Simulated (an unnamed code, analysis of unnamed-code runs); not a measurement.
# Migration in Li6Br3N (P2_1/c): V_Li hop (2.7 Å), charge 0

Wanted: path and barrier of a jump of Li in Li6Br3N (P2_1/c) at charge 0. The case: V_Li hop (2.7 Å), in a cell of 40 host atoms with 1 Li taken out.

Program: the unnamed code. Level of theory: plane-wave PAW DFT, PBEsol; nudged elastic band between two relaxed defect structures. Results are calculated unless marked as measured.

Most raw output is cut from this account.

**1. The starting structure**

The cell holds 39 atoms: 23 Li, 12 Br and 4 N. Its edges and angles: a = 8.816 Å, b = 8.816 Å, c = 10.790 Å, α = 66.5°, β = 113.5°, γ = 88.8°. It derives from Li6Br3N (space group P2_1/c). Nearest the centre at fractional (0.290, 0.329, 0.382): Li16 at 1.33 Å, N36 at 1.37 Å, Li22 at 2.34 Å, Li14 at 2.38 Å, Br30 at 2.62 Å, Br24 at 2.93 Å, Li8 at 3.02 Å, Li1 at 3.06 Å.

As a file:

```xyz
39
Lattice="6.1667 6.2999 -0.0116 -6.1667 6.2999 0.0116 -6.1277 0.0000 8.8814" Properties=species:S:1:pos:R:3 pbc="T T T"
Li   -2.4733    2.7081    6.2096
Li   -2.4733    9.0080    6.2096
Li  -10.7092    5.2734    8.6276
Li   -4.5425    5.2734    8.6160
Li   -1.5852    7.3265    0.2654
Li    4.5815    7.3265    0.2538
Li   -1.4787   10.4764    4.1753
Li   -4.6490    2.1234    4.7061
Li   -4.6490    8.4233    4.7061
Li   -0.9849    4.7947    0.6708
Li   -0.9849   11.0946    0.6708
Li   -6.7182    5.8581    7.1125
Li   -0.5515    5.8581    7.1008
Li   -4.0487    4.6552    5.1115
Li   -4.0487   10.9551    5.1115
Li   -3.6544    3.5918    2.6718
Li   -3.6544    9.8917    2.6718
Li   -5.5762    6.7418    1.7806
Li    0.5905    6.7418    1.7689
Li   -5.1428    1.5053    8.2106
Li   -5.1428    7.8052    8.2106
Li   -2.0790    1.6447    3.7699
Li   -2.0790    7.9446    3.7699
Br   -0.0212    3.0128    2.2969
Br   -0.0212    9.3128    2.2969
Br   -6.1064    3.2871    6.5845
Br   -6.1064    9.5870    6.5845
Br   -9.2518    6.4370    6.7493
Br   -3.0851    6.4370    6.7376
Br   -3.0426    6.1628    2.1438
Br    3.1241    6.1628    2.1321
Br   -3.0834    3.1500    0.0058
Br    3.0834    3.1500   -0.0058
Br   -6.1472    6.2999    4.4465
Br    0.0195    6.2999    4.4349
N    -3.0638    3.1500    4.4407
N    -3.0638    9.4499    4.4407
N     0.0000    0.0000    0.0000
N     0.0000    6.2999    0.0000
```

The cell's shortest repeat is 8.8 Å.

**2. Relaxation of the start point, charge 0**

The ends come first: from an unrelaxed start the top is counted from too high an energy, and the barrier comes out too low. Small random displacements break the symmetry of the ideal sites, so that the defect can distort if it gains by it. The cell holds an odd number of electrons, so the run is spin-polarised with the moment held at 1 μB.

q0_M1.start/input.yaml reads:

```yaml
crystal:
  lattice:
    - [6.16672471, 6.29991558, -0.01161901]
    - [-6.16672471, 6.29991558, 0.01161901]
    - [-6.12768378, 0.0, 8.88140991]
  atoms:
    - { symbol: Li, position: [0.36196013, 0.06790239, 0.69955842] }
    - { symbol: Li, position: [0.86196013, 0.56790239, 0.69955842] }
    - { symbol: Li, position: [0.03235465, 0.80470051, 0.9704135] }
    - { symbol: Li, position: [0.53235465, 0.30470051, 0.9704135] }
    - { symbol: Li, position: [0.46764535, 0.69529949, 0.0295865] }
    - { symbol: Li, position: [0.96764535, 0.19529949, 0.0295865] }
    - { symbol: Li, position: [0.94529949, 0.71764535, 0.4704135] }
    - { symbol: Li, position: [0.05470051, 0.28235465, 0.5295865] }
[... 23 atom lines left out ...]
    - { symbol: Br, position: [0.0, 0.5, 0.0] }
    - { symbol: Br, position: [0.5, 0.0, 0.0] }
    - { symbol: Br, position: [0.25, 0.75, 0.5] }
    - { symbol: Br, position: [0.75, 0.25, 0.5] }
    - { symbol: "N", position: [0.25, 0.25, 0.5] }
    - { symbol: "N", position: [0.75, 0.75, 0.5] }
    - { symbol: "N", position: [0.0, 0.0, 0.0] }
    - { symbol: "N", position: [0.5, 0.5, 0.0] }
basis:
  ecutwfc: 420
  xc_grid: 2
hamiltonian:
  xc: pbesol
kpoints:
  mp_grid: { grid: [1, 1, 1], shift: [0.25, 0.25, 0.25] }
magnetization:
  spin_polarized: true
  initial_magnetization: 1
  spin_locking: { lock_magnetization: hard }
scf:
  occupations: { method: fixed }
  max_iter: 60
output:
  forces: true
relax:
  f_tol: 0.015
  max_steps: 70
  random_displacement: { amplitude: 0.03, seed: 750 }
```

Run with:

```console
$ dft run input.yaml --threads 4 --pin off --max-ram 7536MiB --backend cpu --events-out ev --progress --plain --runs-dir out
```

Elapsed: 34 s, on 4 threads of Arm Neoverse V2, shared host; peak memory 1.1 GiB.

The steps of the relaxation:

| step | energy less that of the first step (eV) | largest force component (eV/Å) |
| --- | --- | --- |
| 1 | 0.0000 | 0.8572 |
| 2 | -0.2160 | 0.3741 |
| 3 | -0.3175 | 0.0925 |
| 4 | -0.3238 | 0.0180 |
| 5 | -0.3247 | 0.0107 |

The atoms that moved most (Å, from the sites as typed, ahead of the random displacement, the mean shift of all atoms taken out):

| atom | dx | dy | dz | length |
| --- | --- | --- | --- | --- |
| Li22 | 0.172 | 0.074 | 0.029 | 0.190 |
| Li14 | 0.031 | 0.120 | -0.104 | 0.162 |
| Li8 | -0.086 | -0.077 | -0.090 | 0.146 |
| Li1 | 0.036 | 0.113 | 0.050 | 0.129 |
| Li16 | 0.096 | -0.008 | -0.077 | 0.124 |
| Br24 | -0.063 | -0.085 | 0.044 | 0.115 |
| Li10 | 0.019 | -0.025 | 0.110 | 0.115 |
| Li9 | -0.076 | 0.079 | -0.029 | 0.113 |

Final coordinates:

```xyz
39
Lattice="6.1667 6.2999 -0.0116 -6.1667 6.2999 0.0116 -6.1277 0.0000 8.8814" Properties=species:S:1:pos:R:3 pbc="T T T"
Li   -2.4363    2.8177    6.2652
Li   -2.4971    9.0193    6.2096
Li  -10.7020    5.2683    8.5721
Li   -4.5514    5.2579    8.6237
Li   -1.6138    7.2749    0.3096
Li    4.5890    7.3028    0.2542
Li   -1.4870   10.4699    4.1581
Li   -4.7342    2.0436    4.6212
Li   -4.7239    8.4992    4.6826
Li   -0.9648    4.7667    0.7864
Li   -0.9429   11.0582    0.6262
Li   -6.7378    5.8216    7.1613
Li   -0.5503    5.8536    7.0400
Li   -4.0168    4.7722    5.0128
Li   -4.0631   11.0046    5.0713
Li   -3.5571    3.5810    2.6000
Li   -3.6822    9.8867    2.6710
Li   -5.5709    6.7404    1.7441
Li    0.5908    6.7056    1.8325
Li   -5.1516    1.4950    8.1636
Li   -5.1847    7.7935    8.2616
Li   -1.9058    1.7157    3.8038
Li   -2.1155    7.9014    3.8272
Br   -0.0837    2.9243    2.3464
Br    0.0522    9.3274    2.3206
Br   -6.0422    3.2891    6.5342
Br   -6.1143    9.5557    6.6473
Br   -9.2399    6.5076    6.7293
Br   -3.0841    6.4103    6.7524
Br   -3.0929    6.1199    2.2083
Br    3.1515    6.2156    2.1884
Br   -3.0421    3.1684   -0.0299
Br    3.0812    3.1431    0.0628
Br   -6.1436    6.2901    4.4986
Br    0.0218    6.2852    4.4271
N    -3.1442    3.0995    4.4607
N    -3.0821    9.4583    4.4404
N     0.0067   -0.0141   -0.0410
N    -0.0130    6.2645    0.0561
```

Neighbours of Li16 at the end:

| atom | distance (Å) |
| --- | --- |
| N36 | 1.966 |
| Br30 | 2.611 |
| Br25 | 2.630 |
| Br32 | 2.711 |
| Li14 | 2.730 |
| Li22 | 2.767 |
| Li8 | 2.799 |
| Li10 | 3.379 |

Numbers from this step:

- free energy: -39062.2063 eV
- total moment: 1 μB
- integral of the absolute spin density: 1.093 μB
- spin contamination: 0.004409
- largest move from the ideal geometry of this structure, a common shift of the far atoms taken out: 0.2007 Å

The relaxation gained 0.325 eV and ended with a largest force component of 0.011 eV/Å.

**3. Relaxation of the end point, charge 0**

The end point is relaxed in the same cell and settings, so that the two energies compare.

q0_M1.end/input.yaml, as its differences from q0_M1.start/input.yaml of step 2:

```diff
@@ -21,3 +21,3 @@
     - { symbol: Li, position: [0.82708539, 0.9118468, 0.57542085] }
-    - { symbol: Li, position: [0.13803987, 0.43209761, 0.30044158] }
+    - { symbol: Li, position: [0.442074, 0.226864, 0.464505] }
     - { symbol: Li, position: [0.63803987, 0.93209761, 0.30044158] }
```

Elapsed: 45 s, on 4 threads; peak memory 1.1 GiB.

Relaxation path:

| step | energy less that of the first step (eV) | largest force component (eV/Å) |
| --- | --- | --- |
| 1 | 0.0000 | 0.9330 |
| 2 | -0.3062 | 0.2900 |
| 3 | -0.3615 | 0.1232 |
| 4 | -0.3968 | 0.0478 |
| 5 | -0.4003 | 0.0648 |
| 6 | -0.4034 | 0.0125 |
| 7 | -0.4034 | 0.0125 |

The atoms that moved most (Å, from the sites as typed, ahead of the random displacement, the mean shift of all atoms taken out):

| atom | dx | dy | dz | length |
| --- | --- | --- | --- | --- |
| Li14 | -0.031 | 0.150 | -0.386 | 0.415 |
| Li1 | -0.133 | 0.170 | 0.130 | 0.252 |
| Li8 | -0.069 | 0.064 | -0.227 | 0.246 |
| Br30 | 0.046 | -0.136 | 0.161 | 0.216 |
| Br32 | 0.040 | -0.026 | -0.205 | 0.210 |
| Br29 | 0.006 | -0.158 | -0.095 | 0.185 |
| Li16 | 0.000 | 0.097 | -0.119 | 0.153 |
| Li17 | -0.045 | 0.114 | 0.079 | 0.145 |

Neighbours of Li16 at the end:

| atom | distance (Å) |
| --- | --- |
| N36 | 1.954 |
| Br35 | 2.579 |
| Br24 | 2.589 |
| Li22 | 2.697 |
| Li14 | 2.706 |
| Br30 | 2.831 |
| Li1 | 2.948 |
| Br27 | 3.147 |

Numbers from this step:

```yaml
free_energy: -39062.2293 eV
total_moment: 1 μB
integral_of_the_absolute_spin_density: 1.084 μB
spin_contamination: 0.003989
largest_move_from_the_ideal_geometry_of_this_structure_a_common_shift_of_the_far_atoms_taken_out: 0.4439 Å
```

The relaxation gained 0.403 eV and ended with a largest force component of 0.012 eV/Å. The end lies 0.023 eV below the start.

**4. Nudged elastic band, charge 0**

3 movable images are laid between the ends on straight lines. Each image feels the true force across the path and a spring force along it. The highest image is set to climb to the top of the path.

This step: plane-wave PAW DFT, PBEsol; nudged elastic band between two relaxed defect structures.

q0_M1.neb/input.yaml reads:

```yaml
crystal:
  lattice:
    - [6.16672471, 6.29991558, -0.01161901]
    - [-6.16672471, 6.29991558, 0.01161901]
    - [-6.12768378, 0.0, 8.88140991]
  atoms:
    - { symbol: Li, position: [0.37677457, 0.07048656, 0.70583089] }
    - { symbol: Li, position: [0.8609206, 0.57072647, 0.69954959] }
    - { symbol: Li, position: [0.02942751, 0.80682199, 0.96415492] }
    - { symbol: Li, position: [0.53083891, 0.30375998, 0.97127994] }
    - { symbol: Li, position: [0.46370747, 0.69105966, 0.03456066] }
    - { symbol: Li, position: [0.96639387, 0.19280098, 0.02962848] }
    - { symbol: Li, position: [0.94313511, 0.71876994, 0.46846937] }
    - { symbol: Li, position: [0.03669379, 0.28768868, 0.51999286] }
    - { symbol: Li, position: [0.55332393, 0.79576814, 0.52692222] }
    - { symbol: Li, position: [0.34403156, 0.41259078, 0.08845423] }
    - { symbol: Li, position: [0.83617563, 0.91911777, 0.0703972] }
    - { symbol: Li, position: [0.31615687, 0.60791732, 0.80594752] }
    - { symbol: Li, position: [0.81423513, 0.11491359, 0.79357824] }
    - { symbol: Li, position: [0.33343047, 0.42407957, 0.56429619] }
    - { symbol: Li, position: [0.82758873, 0.91919701, 0.57088401] }
    - { symbol: Li, position: [0.1410514, 0.42736237, 0.29236778] }
    - { symbol: Li, position: [0.63533423, 0.93399855, 0.30034509] }
    - { symbol: Li, position: [0.18037476, 0.88954151, 0.19544535] }
    - { symbol: Li, position: [0.68280793, 0.38159486, 0.20672452] }
    - { symbol: Li, position: [0.15768546, 0.07961211, 0.91928374] }
    - { symbol: Li, position: [0.66038411, 0.57670316, 0.93032733] }
    - { symbol: Li, position: [0.19451006, 0.0778214, 0.42843894] }
    - { symbol: Li, position: [0.66972649, 0.58447516, 0.43103863] }
    - { symbol: Br, position: [0.35673291, 0.10745216, 0.26452027] }
    - { symbol: Br, position: [0.87450546, 0.60605412, 0.2616365] }
    - { symbol: Br, position: [0.13650888, 0.38557706, 0.73538928] }
    - { symbol: Br, position: [0.63434439, 0.88244924, 0.74813034] }
    - { symbol: Br, position: [0.14327433, 0.88969806, 0.75671087] }
    - { symbol: Br, position: [0.63660029, 0.38091387, 0.76061521] }
    - { symbol: Br, position: [0.35830422, 0.61311746, 0.24831041] }
    - { symbol: Br, position: [0.8717496, 0.1148692, 0.24739252] }
    - { symbol: Br, position: [0.00281001, 0.50011612, -0.00401946] }
    - { symbol: Br, position: [0.50312233, -0.00420524, 0.00773326] }
    - { symbol: Br, position: [0.25242797, 0.74601188, 0.5058706] }
    - { symbol: Br, position: [0.74858119, 0.24908123, 0.49911772] }
    - { symbol: "N", position: [0.24059001, 0.25140357, 0.50223332] }
    - { symbol: "N", position: [0.7491664, 0.75217001, 0.49996124] }
    - { symbol: "N", position: [-0.0028785, 0.0006329, -0.0046216] }
    - { symbol: "N", position: [0.49927705, 0.49509686, 0.00632218] }
basis:
  ecutwfc: 420
  xc_grid: 2
hamiltonian:
  xc: pbesol
kpoints:
  mp_grid: { grid: [1, 1, 1], shift: [0.25, 0.25, 0.25] }
magnetization:
  spin_polarized: true
  initial_magnetization: 1
  spin_locking: { lock_magnetization: hard }
scf:
  occupations: { method: fixed }
  max_iter: 60
output:
  forces: true
neb:
  images: 3
  f_tol: 0.03
  climbing: true
  initial_path: linear
  max_iterations: 45
  order_check: false
  final_atoms:
    - { symbol: Li, position: [0.37000481, 0.08770228, 0.71082595] }
    - { symbol: Li, position: [0.85472798, 0.5594721, 0.69555347] }
    - { symbol: Li, position: [0.03035243, 0.79572019, 0.97680307] }
    - { symbol: Li, position: [0.52011442, 0.31185126, 0.95879509] }
    - { symbol: Li, position: [0.46483967, 0.69534838, 0.03063744] }
    - { symbol: Li, position: [0.97801664, 0.19288436, 0.03329495] }
    - { symbol: Li, position: [0.94605388, 0.71525387, 0.47379001] }
[... 8 lines left out ...]
    - { symbol: Li, position: [0.44116013, 0.24399723, 0.44776553] }
    - { symbol: Li, position: [0.64586321, 0.94312611, 0.30599797] }
    - { symbol: Li, position: [0.18887147, 0.88359755, 0.19759553] }
    - { symbol: Li, position: [0.67691401, 0.38795472, 0.19695127] }
    - { symbol: Li, position: [0.15182881, 0.07625875, 0.91276727] }
    - { symbol: Li, position: [0.66153066, 0.57924101, 0.92559221] }
    - { symbol: Li, position: [0.17614429, 0.09045521, 0.41626827] }
    - { symbol: Li, position: [0.67158582, 0.59956793, 0.41229209] }
    - { symbol: Br, position: [0.35873679, 0.11772771, 0.25641137] }
    - { symbol: Br, position: [0.86780303, 0.60453826, 0.26645342] }
    - { symbol: Br, position: [0.13632947, 0.38834154, 0.72951119] }
    - { symbol: Br, position: [0.61987154, 0.89469262, 0.73624237] }
    - { symbol: Br, position: [0.14615323, 0.89408632, 0.75697588] }
    - { symbol: Br, position: [0.61841944, 0.3790198, 0.74488954] }
    - { symbol: Br, position: [0.36220425, 0.59526053, 0.2558928] }
    - { symbol: Br, position: [0.86496649, 0.12353716, 0.23866355] }
    - { symbol: Br, position: [-0.01222593, 0.50888648, -0.02639953] }
    - { symbol: Br, position: [0.50215691, -0.0043325, 0.01167028] }
    - { symbol: Br, position: [0.24517539, 0.76033861, 0.49465442] }
    - { symbol: Br, position: [0.75390087, 0.24129717, 0.50150152] }
    - { symbol: "N", position: [0.2552013, 0.24761791, 0.5024286] }
    - { symbol: "N", position: [0.7495291, 0.75213281, 0.50056103] }
    - { symbol: "N", position: [0.00064407, -0.00342981, 0.00087414] }
    - { symbol: "N", position: [0.4951052, 0.50236274, -0.00285593] }
```

Wall time 11 min (4 threads); peak memory 3 GiB.

Images along the path:

| image | path (Å) | energy (eV) | Li16: x, y, z (Å) |
| --- | --- | --- | --- |
| 0 | 0.000 | 0.0000 | -3.557, 3.581, 2.600 |
| 1 | 0.951 | 0.0512 | -3.081, 3.707, 2.625 |
| 2 | 1.903 | 0.1050 | -2.359, 4.069, 2.970 |
| 3 | 2.862 | 0.0063 | -1.828, 4.383, 3.566 |
| 4 | 3.821 | -0.0230 | -1.528, 4.316, 3.974 |

Read from the output:

```
free energy                           : -39062.1013 eV
total moment                          : 1 μB
integral of the absolute spin density : 1.096 μB
spin contamination                    : 0.004482
barrier forward                       : 0.1050 eV
barrier backward                      : 0.1280 eV
end less start                        : -0.02298 eV
hop length                            : 2.559 Å
```

Track of the atom that was set to move:

| image | x (Å) | y (Å) | z (Å) | nearest neighbour | distance (Å) |
| --- | --- | --- | --- | --- | --- |
| 0 | -3.557 | 3.581 | 2.6 | N | 1.966 |
| 1 | -3.081 | 3.707 | 2.625 | N | 1.945 |
| 2 | -2.359 | 4.069 | 2.97 | N | 1.916 |
| 3 | -1.828 | 4.383 | 3.566 | N | 1.943 |
| 4 | -1.528 | 4.316 | 3.974 | N | 1.954 |

The band met its tolerance of 0.03 eV/Å after 21 iterations, with image 2 on top (the start counts as 0). Li16, which moves farthest between the ends, has 1 N at 1.97 Å nearest at the start and 1 N at 1.92 Å at the top.

(Continued in part 2 of 2.)

[Logs are printed without paths, hosts, clocks, repeated set-up lines and the standing remarks that a program may print on its own settings, such as how far it seeks lower states.]

[Hosts, paths, dates, database ids (printed as entryN), source tags and the programs' standing remarks are cut or masked in the printed files.]
